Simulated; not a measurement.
# Al_Sr (+1) in a 56-atom cell of SrAl2S4 (Cccm), part 2 of 2

How does the lattice of SrAl2S4 (Cccm) respond to Al_Sr at charge +1, and which states lie at the filling edge? The model is a cell of 56 host atoms with 1 Sr taken out and 1 Al put in.

Plane-wave PAW DFT, PBEsol; relaxation and single points of a defect supercell at fixed charge in a uniform background.

So far: The starting structure; Relaxing the atoms, PBEsol.

## 3. Levels and charges at this geometry

Level of this step: plane-wave PAW DFT, PBEsol; single point of a charged defect supercell on the structure relaxed with PBEsol.

Defect states can disperse in a cell of this size, so the energy is taken again at a 2×2×2 shifted mesh, on the relaxed structure. This run also reports how far each state near the gap is spread.

The sampling is now a 2×2×2 shifted mesh.

Contents of qp1.point/input.yaml:

```yaml
crystal:
  checkpoint: "../qp1.relax.run"
  host: checkpoint
total_charge: 1
basis:
  ecutwfc: 420
  xc_grid: 2
hamiltonian:
  xc: pbesol
kpoints:
  mp_grid: { grid: [2, 2, 2], shift: [0.5, 0.5, 0.5] }
scf:
  occupations: { method: fermi_dirac, width: 0.01 }
  max_iter: 80
output:
  forces: true
  eigenvalues: true
  charged_corrections:
    epsilon: [5.15, 4.65, 4.64]
    static_epsilon: [9.32, 8.46, 7.92]
    defect_position: [0.875, 0.375, 0.125]
  eigenstates: { localisation: true }
  populations: true
  band_densities: [{ bands: [v1, v1] }, { bands: [c1, c1] }]
  write_density: true
  write_potential: true
  volumetric_format: npy
  elf: true
checkpoint:
  read: "../qp1.relax.run"
  write: "../qp1.point.run"
  compress: false
  write_wavefunctions: false
  write_every: 100000
```

Launch:

```console
> dft run input.yaml --threads 4 --pin off --max-ram 7536MiB --backend cpu --events-out ev --progress --plain --runs-dir out
```

Numbers of over 12 decimals in the logs are rounded to 6 here.

What it wrote:

```text
[...]
crystal.checkpoint: the structure is that of <dir>, a `relax` run, at its step 12: its result, under pbesol at a charge of 1 e; 56 atoms read, 0 with a starting moment; crystal.structure_sha256 for this input is
[...]
Crystal: 56 atoms, lattice volume = 1277.713 Å³
Basis set: ecut = 420 eV, 24919 PW (Γ), exchange–correlation on 200×162×160 points (8 copies of the dense FFT grid, shifted against one another)
Bands: 212, of which v1, the nominal top of the filled ones, is band 156 counted from 1 (155 counted from 0)
Symmetry: 1 space group operations
[...]
k-points: 4 of 8 (time reversal used)
[...]
Stability of the state it starts from, as read at its close in the unpolarized treatment: not read negative (Ritz values of 1 − χ₀K, real part plus size of imaginary part, from 1.1 to 1.4, by its mixing steps under no symmetry)
[...]
iter 1 solved again at ethr=6.24e-7 eV; its pass at ethr=3.10e-3 eV (dr2=1.95e-3 eV) is discarded
[...]
SCF iter   6: F=-61762.837717 eV  HF=-61762.837717 eV  |F-HF|=2.85e-8  |Δ(HF+E_count)|=   2.32e-7  Δρ=6.55e-7  dr2=1.30e-8  ethr=3.21e-11  ⟨swp⟩=14.0  Hψ=6497  notcnv=0
SCF 1 converged in 6 iterations: F = -61762.837717 eV  dr2 = 1.30e-8
[...]
SCF converged after 6 iterations
Free energy (F): -61762.837717 eV
[...]
Internal energy: -61762.837717 eV  (E = F + TS)
E sigma→0 (E₀):  -61762.837717 eV
Fermi energy:    5.436987 eV
[...]
--- Forces (eV/Å), atoms counted from 1 ---
  atom   1  Sr     0.01201239     0.01263621    -0.00084169
  atom   2  Sr     0.00576707    -0.01040796    -0.00582616
  atom   3  Al    -0.00442971    -0.00008400     0.00186736
  [... 11 atoms left out ...]
  atom  15  Al    -0.00168560    -0.00015119     0.00461412
  [... 11 atoms left out ...]
  atom  27  S      0.01346878     0.00502664     0.00776673
  [... 3 atoms left out ...]
  atom  31  S     -0.03540973    -0.00149955    -0.01348039
  [... 3 atoms left out ...]
  atom  35  S      0.02896256    -0.00846458    -0.00704100
  [... 2 atoms left out ...]
  atom  38  S     -0.01903224    -0.00448025     0.01667289
  [... 4 atoms left out ...]
  atom  43  S     -0.02589487    -0.00080345    -0.00059797
  atom  44  S     -0.01026580     0.00207353     0.01682360
  atom  45  S      0.01811755     0.00285762     0.01217230
  [... 1 atom left out ...]
  atom  47  S      0.00269309    -0.00144502     0.00677992
  [... 9 atoms left out ...]
  max |Σ_I F_I| component: 1.44e-5 eV/Å
[...]
F Makov-Payne    = n/a  (the rows are of the electrons' constant alone; dft place-levels tells what screens the charge)
[...]
--- Band table (eV) ---
[...]
[... further k-points left out ...]
--- Löwdin populations: 56 sites ---
  site symbol       q [e]
     0     Sr      8.3188
     1     Sr      8.3148
     2     Al      2.3004
  [... 11 atoms left out ...]
    14     Al      2.4294
  [... 11 atoms left out ...]
    26      S      6.3073
  [... 3 atoms left out ...]
    30      S      6.5051
  [... 3 atoms left out ...]
    34      S      6.3059
  [... 2 atoms left out ...]
    37      S      6.5071
  [... 4 atoms left out ...]
    42      S      6.4994
    43      S      6.3751
    44      S      6.4993
  [... 1 atom left out ...]
    46      S      6.3743
  [... 9 atoms left out ...]
  spilling = 0.012199 (of n_electrons = 312.000000)
--- Band densities, each state counted as filled ---
  window                                       electrons  max residual (eV)  cut levels
  bands: [v1, v1]                               2.000000             3.3e-9           0
  bands: [c1, c1]                               2.000000             1.4e-4           0
```

The job ended after 80 s (4 threads of Arm Neoverse V1, shared host; peak memory 4.7 GiB; 5.2 min of CPU time).

Reading the cycles: dr2 is the Hartree energy of the density residual (eV), the measure of convergence; HF is the Harris–Foulkes estimate of the energy, which meets the free energy F at convergence.

Under PBEsol at a 2×2×2 shifted mesh the largest force component on this structure is 0.05 eV/Å.

From eigenstates.tsv, first k-point; energies on the run's zero. The participation number counts the atoms that a state is spread over, of 56; bands count from 0.

```tsv
spin	band	energy (eV)	occupation	participation	largest share on	share
both	150	3.980	2.00	30.6	S42	0.07
both	151	4.038	2.00	20.6	S45	0.10
both	152	4.181	2.00	28.9	S43	0.09
both	153	4.212	2.00	31.6	S45	0.07
both	154	4.264	2.00	15.1	S43	0.13
both	155	4.391	2.00	17.8	S45	0.11
both	156	6.465	0.00	5.2	Al3	0.40
both	157	7.853	0.00	16.7	Al3	0.12
both	158	8.218	0.00	40.2	Al22	0.05
both	159	8.252	0.00	36.6	Al16	0.07
both	160	8.336	0.00	37.5	Al20	0.06
```

Under PBEsol at the first k-point of a 2×2×2 shifted mesh, the highest filled state is spread over 18 of 56 atoms, and the lowest empty one, 2.07 eV above it, is spread over 5 of 56 atoms.

Valence electrons by atom (Löwdin), nearest atoms first, with the excess over far atoms of the same element, which can also hold differences between inequivalent host sites (the log counts sites from 0):

```tsv
atom	distance from the centre (Å)	electrons	excess
Al3	1.32	2.300	-0.144
S35	2.53	6.306	-0.248
S27	2.55	6.307	-0.247
S38	3.05	6.507	-0.047
S31	3.06	6.505	-0.049
S45	3.08	6.499	-0.055
S43	3.09	6.499	-0.055
S44	3.29	6.375	-0.179
```

Smooth density of the highest filled band in the bc plane at fractional x = 0.875, through the centre, with atoms of Sr and Al and S within 0.45 Å of it.

Ten even steps from '0' (0.00 × 1e-2 Å⁻³) to '9' (9.89 × 1e-2 Å⁻³), each cell a mean:
```
0000000000000000000000000000000000
0000000000000000000000000000000000
0000000000000000000000000000000000
0000000000000000000000000000000000
0000000000000000000000000000000000
0000000000000000000000000000000000
0000000000000000000000000000000000
0000000000000000000000000000000000
0000000000000000000000000000000000
0000000000000000000000110000000000
0000011100000000000010121000000000
0000001100000000000000010000000000
0000000000000000000000000000000000
0000000000000100000000000000001000
1000000000002431110000000000013200
1100000000003895100000000000013310
0000000000001477310000000000001100
0000000000000122100000000000000000
0000000000000000000000000000000000
0000000000000000000000000000000000
0000000000000000000000000000000000
0000000000000000000110000000000000
0000000000000000000000000000000000
0000000000000000000000000000000000
```
Columns run along b (12.0 Å), rows up along c (11.9 Å). Atoms in or near the plane, at fractional coordinates: Sr at (0.37, 0.61), Al at (0.13, 0.37), Al at (0.13, 0.88), Al at (0.63, 0.37), Al at (0.64, 0.86), S at (0.22, 0.08), S at (0.62, 0.08), S at (0.66, 0.58), S at (0.42, 0.34), S at (0.43, 0.82), S at (0.92, 0.33), S at (0.92, 0.85).

Smooth density of the lowest empty band in the bc plane at fractional x = 0.875, through the centre, with atoms of Sr and Al and S within 0.45 Å of it.

Ten steps, logarithmic in the rise over the least value, from '0' (0.00 Å⁻³) to '9' (0.22 Å⁻³), each cell a mean:
```
1355542343124555401320344432100110
0134431022211121002320233321000232
2011100011223433222210022211000123
2110000001122332111100001100011111
0000000000000024431000000000001110
0000000000000124543100000000000000
0000000000000123332100000000000000
0000000000000011111000000000000000
0000000000000000000000000000000000
0000000000000000000011100000000000
0000000000000000000000000000000000
0000000000000000000000000000000000
0000000000000000000000000000000000
0000000000000000000000000000000000
0000000000000000000000000000000000
0000000000000000000000000000000000
0000000000000000000000000000000000
0000000000011100000000000000000000
0000000001233321000000000000000000
0000011003456553101110000000000000
0100034313678876303430011000000000
1222136643689998514640222210000000
2344425763589998624533454321000001
2345543664267787623532555432100000
```
Columns run along b (12.0 Å), rows up along c (11.9 Å). Atoms in or near the plane, at fractional coordinates: Sr at (0.37, 0.61), Al at (0.13, 0.37), Al at (0.13, 0.88), Al at (0.63, 0.37), Al at (0.64, 0.86), S at (0.22, 0.08), S at (0.62, 0.08), S at (0.66, 0.58), S at (0.42, 0.34), S at (0.43, 0.82), S at (0.92, 0.33), S at (0.92, 0.85).

Valence density in the bc plane at fractional x = 0.875, through the centre, with atoms of Sr and Al and S within 0.45 Å of it. It is the smooth field of the valence electrons, not physical close to the nuclei.

Values in e/Å³, 13 rows by 16 columns, each cell a mean:
```
0.2 0.1 0.3 0.4 0.2 0.2 0.4 0.3 0.2 0.4 0.3 0.1 0.0 0.1 0.4 0.5
0.7 0.2 0.1 0.1 0.1 0.2 0.9 1.0 0.5 0.2 0.1 0.1 0.0 0.1 0.8 1.1
0.3 0.1 0.1 0.1 0.1 0.1 0.6 0.9 0.6 0.2 0.1 0.1 0.1 0.0 0.3 0.6
0.1 0.0 0.1 0.1 0.1 0.3 0.2 0.2 0.1 0.1 0.1 0.1 0.0 0.0 0.0 0.0
0.1 0.3 0.4 0.1 0.4 2.0 1.8 0.3 0.1 0.4 0.4 0.1 0.0 0.0 0.0 0.0
0.1 0.7 1.1 0.6 0.2 1.4 1.9 0.5 0.2 0.9 1.0 0.6 0.1 0.0 0.0 0.0
0.1 0.4 0.8 0.4 0.1 0.1 0.3 0.2 0.1 0.5 0.8 0.5 0.1 0.0 0.1 0.1
0.3 0.2 0.2 0.1 0.1 0.2 0.7 0.7 0.4 0.2 0.2 0.1 0.0 0.1 0.6 0.7
0.7 0.2 0.1 0.1 0.1 0.2 0.8 1.0 0.6 0.2 0.1 0.1 0.0 0.1 0.8 1.1
0.2 0.1 0.1 0.1 0.0 0.0 0.2 0.3 0.2 0.1 0.1 0.1 0.0 0.0 0.2 0.4
0.0 0.0 0.1 0.1 0.0 0.0 0.0 0.0 0.1 0.1 0.0 0.0 0.0 0.0 0.0 0.0
0.0 0.2 0.7 0.7 0.3 0.1 0.1 0.1 0.5 0.8 0.4 0.0 0.0 0.0 0.0 0.0
0.0 0.2 0.8 1.0 0.6 0.2 0.1 0.2 0.6 1.0 0.7 0.1 0.0 0.0 0.0 0.0
```
Columns run along b (12.0 Å), rows up along c (11.9 Å). Atoms in or near the plane, at fractional coordinates: Sr at (0.37, 0.61), Al at (0.13, 0.37), Al at (0.13, 0.88), Al at (0.63, 0.37), Al at (0.64, 0.86), S at (0.22, 0.08), S at (0.62, 0.08), S at (0.66, 0.58), S at (0.42, 0.34), S at (0.43, 0.82), S at (0.92, 0.33), S at (0.92, 0.85).

## 4. Summary of results

- charge: +1
- total moment: none, the run has no spin polarisation
- energy gained in the first finished relaxation of this state as set up: 2.19 eV, from the randomly displaced start
- largest displacement from the ideal sites: 1.31 Å
- neighbours of Al3: S 2.30, S 2.30, S 2.39, S 2.40, Al 3.07, Al 3.07 Å
- move of Al3 off its site: 1.31 Å
- highest filled state at the first k-point: spread over 18 of 56 atoms
- lowest empty state at the first k-point: 2.07 eV above it, spread over 5 of 56 atoms

What this shows: At charge +1 the cell relaxes by 2.19 eV from its start (a figure that depends in part on that start) in its first finished relaxation; after the last one (PBEsol) atoms stand up to 1.31 Å from the ideal sites; at the first k-point the highest filled state is spread over 18 of 56 atoms and the lowest empty one lies 2.07 eV above it. The energy fell by 2.192 eV from the randomly displaced start; against the sites as typed, Al3 ends farthest off, by 1.31 Å, once the mean shift is taken out. Al3 ends 1.32 Å from where it was put, so the defect's name tells the start alone. Limits: PBEsol makes the gap too small and tends to spread out bound carriers.

[Logs are printed without paths, hosts, clocks, repeated set-up lines and the standing remarks that a program may print on its own settings, such as how far it seeks lower states.]

[Hosts, paths, dates, database ids (printed as entryN), source tags and the programs' standing remarks are cut or masked in the printed files.]

[A defect's name tells the site on which it was built; relaxed atoms can leave that site.]

[For some hosts the program warned that the k-mesh of the response run may be too coarse for force constants and the static dielectric constant; such warnings are not shown here.]
